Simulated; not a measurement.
# GeSb2Te4 (R3m): G0W0 against the exchange fraction of its start, part 2 of 2

How do the start's gap and the G0W0 gap of GeSb2Te4 (R3m) follow the exact-exchange fraction?

G0W0 on a series of starts, plane waves, PAW. Known limits of the many-body steps: not at the basis limit; mesh may overstate the screening; no spin-orbit coupling.

So far. Step 4 (Start PBE with 35 % exact exchange): Against the run with 4×4×4 mesh, 932 empty bands, screening to 150 eV, PAW set soft_1 files on PBE with 15 % exact exchange, the gap moves by +0.02 eV, while the start moved by +0.42 eV.

**5. Start PBE with 40 % exact exchange**

This step: G0W0 on PBE with a share 0.4 of exact exchange, plane waves, PAW; PAW set soft_1.

The input, input.yaml:

```yaml
crystal:
  lattice:
    - [2.1547300807, 1.2440339921, 13.8970814052]
    - [-2.1547300807, 1.2440339921, 13.8970814052]
    - [0.0, -2.4880679842, 13.8970814052]
  atoms:
    - { symbol: Ge, position: [0.570457, 0.570457, 0.570457] }
    - { symbol: Sb, position: [0.426528, 0.426528, 0.426528] }
    - { symbol: Sb, position: [0.997988, 0.997988, 0.997988] }
    - { symbol: Te, position: [0.86977, 0.86977, 0.86977] }
    - { symbol: Te, position: [0.134165, 0.134165, 0.134165] }
    - { symbol: Te, position: [0.71137, 0.71137, 0.71137] }
    - { symbol: Te, position: [0.289721, 0.289721, 0.289721] }
kpoints:
  mp_grid: { grid: [4, 4, 4] }
hamiltonian:
  xc: { exchange: pbe, correlation: pbe, exx: { coeff: 0.4 } }
  pseudopotentials: { kind: paw, paw: { folder: soft_1 } }
scf:
  occupations: { method: fixed }
gw:
  n_empty_bands: 932
  ecut_chi: 150.0
  qp_bands: [v2, c2]
  qp_kpoints: band_edges
  screening: { model: contour_deformation }
```

The run is started by

```sh
$ dft run input.yaml --threads 2 --pin off --max-ram 92160MiB --backend cuda --events-out ev --progress --plain --runs-dir out --devices 1 --max-vram 13GiB
```

Numbers of over 12 decimals in the logs are rounded to 6 here.

The log of the run:

```text
GPUs: using 1 of 1 available (devices: 1).
[...]
GPU FFT provider: cuFFT
GPU libraries: cuBLAS 13.8.2, cuFFT 12.4.0, cuSOLVER 12.3.4
Crystal: 7 atoms, lattice volume = 223.512 Å³
Basis set: ecut = 420 eV, 4337 PW (Γ)
Bands: 65, of which v1, the nominal top of the filled ones, is band 54 counted from 1 (53 counted from 0)
Symmetry: 6 space group operations
[...]
k-points: 13 of 64 (time reversal used)
[...]
1    55     10.3730   -10.0662    -3.1918   -12.6401  0.7995     9.7597     9.7552  root
     1    56     10.3817    -9.9495    -3.1215   -12.4718  0.7971     9.7866     9.7825  root
[...]
12    53      6.7605   -14.8261     0.2520   -14.9298  0.7962     7.1151     7.1162  root
    12    54      8.3392   -13.8350    -0.3756   -14.4348  0.8053     8.5631     8.5636  root
    12    55      9.6184   -10.1631    -2.8196   -12.4349  0.8075     9.0729     9.0706  root
    12    56      9.6819    -9.5606    -2.9981   -12.0006  0.8015     9.1269     9.1238  root
[key lines of the parts left out:]
Free energy (F): -45219.836460 eV
Fermi energy:    8.339226 eV
```

The job ended after 8.9 min (1 × NVIDIA H100 80GB HBM3 (shared by 6 runs) with 2 threads of AMD EPYC 7R13 (Zen 3), shared host; peak memory 4.9 GiB; 12 min of CPU time).

Numbers from this step:

```yaml
bands_summed: 986
rpa_eps_infinity_on_this_mesh_eigenvalues: 14.46, 17.24, 17.24
plane_waves_in_the_screening_matrix: 975
g0w0_gap_on_the_mesh: 0.5070 eV
k_of_the_valence_top: -0.5, -0.5, -0.5
k_of_the_conduction_bottom: -0.5, -0.5, -0.5
starting_gap_on_the_mesh: 1.279 eV
least_direct_g0w0_gap_on_the_computed_points: 0.5070 eV
```

Against the run with 4×4×4 mesh, 932 empty bands, screening to 150 eV, PAW set soft_1 files on PBE with 35 % exact exchange, the gap moves by +0.001 eV, while the start moved by +0.15 eV.

**6. Start PBE with 60 % exact exchange**

This step: G0W0 on PBE with a share 0.6 of exact exchange, plane waves, PAW; PAW set soft_1.

input.yaml: that of step 5 with these lines changed.

```diff
@@ -16,3 +16,3 @@
 hamiltonian:
-  xc: { exchange: pbe, correlation: pbe, exx: { coeff: 0.4 } }
+  xc: { exchange: pbe, correlation: pbe, exx: { coeff: 0.6 } }
   pseudopotentials: { kind: paw, paw: { folder: soft_1 } }
```

The log of the run:

```text
GPUs: using 1 of 1 available (devices: 1).
[...]
GPU FFT provider: cuFFT
GPU libraries: cuBLAS 13.8.2, cuFFT 12.4.0, cuSOLVER 12.3.4
Crystal: 7 atoms, lattice volume = 223.512 Å³
Basis set: ecut = 420 eV, 4337 PW (Γ)
Bands: 65, of which v1, the nominal top of the filled ones, is band 54 counted from 1 (53 counted from 0)
Symmetry: 6 space group operations
[...]
k-points: 13 of 64 (time reversal used)
[...]
1    55     10.7187    -9.7216    -3.0635   -11.9353  0.8211     9.8745     9.8690  root
     1    56     10.7539    -9.7311    -3.1855   -12.0112  0.8236     9.8548     9.8485  root
[...]
12    53      6.3127   -14.9212     0.2278   -15.4247  0.8185     7.0392     7.0439  root
    12    54      7.9523   -14.4099    -0.0687   -15.0896  0.8265     8.5611     8.5632  root
    12    55      9.9789    -9.3946    -3.0897   -11.6344  0.8295     9.1337     9.1290  root
    12    56      9.9808    -9.3488    -2.9616   -11.5289  0.8245     9.2037     9.1993  root
[key lines of the parts left out:]
Free energy (F): -45237.620486 eV
Fermi energy:    7.952315 eV
```

Wall time 7.3 min (1 × NVIDIA H100 80GB HBM3 (shared by 6 runs) with 2 threads); peak memory 4.9 GiB; 9.4 min of CPU time.

Numbers from this step:

```yaml
bands_summed: 986
rpa_eps_infinity_on_this_mesh_eigenvalues: 10.03, 12.08, 12.08
plane_waves_in_the_screening_matrix: 975
g0w0_gap_on_the_mesh: 0.5657 eV
k_of_the_valence_top: -0.5, -0.5, -0.5
k_of_the_conduction_bottom: -0.5, -0.5, -0.5
starting_gap_on_the_mesh: 2.027 eV
least_direct_g0w0_gap_on_the_computed_points: 0.5657 eV
```

Against the run with 4×4×4 mesh, 932 empty bands, screening to 150 eV, PAW set soft_1 files on PBE with 40 % exact exchange, the gap moves by +0.06 eV, while the start moved by +0.75 eV.

**7. The series**

All with 4×4×4 mesh, 932 empty bands, screening to 150 eV, PAW set soft_1 files. The hybrids mix exact exchange into PBE; the row at zero is PBE. Times are wall times on 1 × NVIDIA H100 80GB HBM3 (shared by 6 runs) with 2 threads of AMD EPYC 7R13 (Zen 3), shared host, good to a factor of about two.

| exact-exchange fraction | starting gap (eV) | G0W0 gap (eV) | shift (eV) | mean RPA ε∞ | time |
| --- | --- | --- | --- | --- | --- |
| 0 | 0.38 | 0.45 | +0.06 | 41.56 | 5.8 min |
| 0.15 | 0.71 | 0.48 | −0.23 | 27.33 | 9 min |
| 0.35 | 1.13 | 0.51 | −0.62 | 18.00 | 8 min |
| 0.4 | 1.28 | 0.51 | −0.77 | 16.31 | 8.9 min |
| 0.6 | 2.03 | 0.57 | −1.46 | 11.39 | 7.3 min |

The parts of the quasiparticle energy at the two band edges (eV; QP = start + Σx + Σc − Vxc):

| run | edge | start | Σx | Σc | Vxc | Z | QP |
| --- | --- | --- | --- | --- | --- | --- | --- |
| PBE | valence top | 8.79 | -12.58 | -0.95 | -13.29 | 0.75 | 8.56 |
| PBE | conduction bottom | 9.17 | -9.86 | -2.88 | -12.57 | 0.75 | 9.00 |
| PBE with 60 % exact exchange | valence top | 7.95 | -14.41 | -0.07 | -15.09 | 0.83 | 8.56 |
| PBE with 60 % exact exchange | conduction bottom | 9.98 | -9.39 | -3.09 | -11.63 | 0.83 | 9.13 |

For a hybrid start, Vxc holds its share of exact exchange.

**8. Summary of results**

* PBE: start 0.38 eV, G0W0 0.45 eV
* PBE with 15 % exact exchange: start 0.71 eV, G0W0 0.48 eV
* PBE with 35 % exact exchange: start 1.13 eV, G0W0 0.51 eV
* PBE with 40 % exact exchange: start 1.28 eV, G0W0 0.51 eV
* PBE with 60 % exact exchange: start 2.03 eV, G0W0 0.57 eV
* known limits: not at the basis limit; mesh may overstate the screening; no spin-orbit coupling

What this shows: From 0 to 0.6 the starting gap changes by +1.64 eV and the G0W0 gap by +0.12 eV, while the mean ε∞ goes from 41.56 to 11.39. Bands and cutoff are finite, so the gap is not at the basis limit. The miss can reach some tenths of an eV and take either sign; the mesh is an error of its own. The program warns that the mesh is coarse for exact exchange, which bears on the hybrid start's gap. For the PBE and PBE with 15 % exact exchange start: The RPA ε∞ on this mesh reaches over 25; with a narrow direct gap a coarse mesh can overstate it, and the correction is then too small. The many-body steps are scalar-relativistic: spin-orbit coupling is not in them.

[Paths, hosts, dates, memory and timing lines, banners, echoed tables and standing remarks are left out of the program output.]

[Logs are printed without paths, hosts, clocks, repeated set-up lines and the standing remarks that a program may print on its own settings, such as how far it seeks lower states.]

[Runs of the session that timed out or met a known fault of the program may be left out.]

[Cells called generated may have been cut or substituted from an entry of the Crystallography Open Database or the Materials Project.]

[Hosts, paths, dates, database ids (printed as entryN), source tags and the programs' standing remarks are cut or masked in the printed files.]
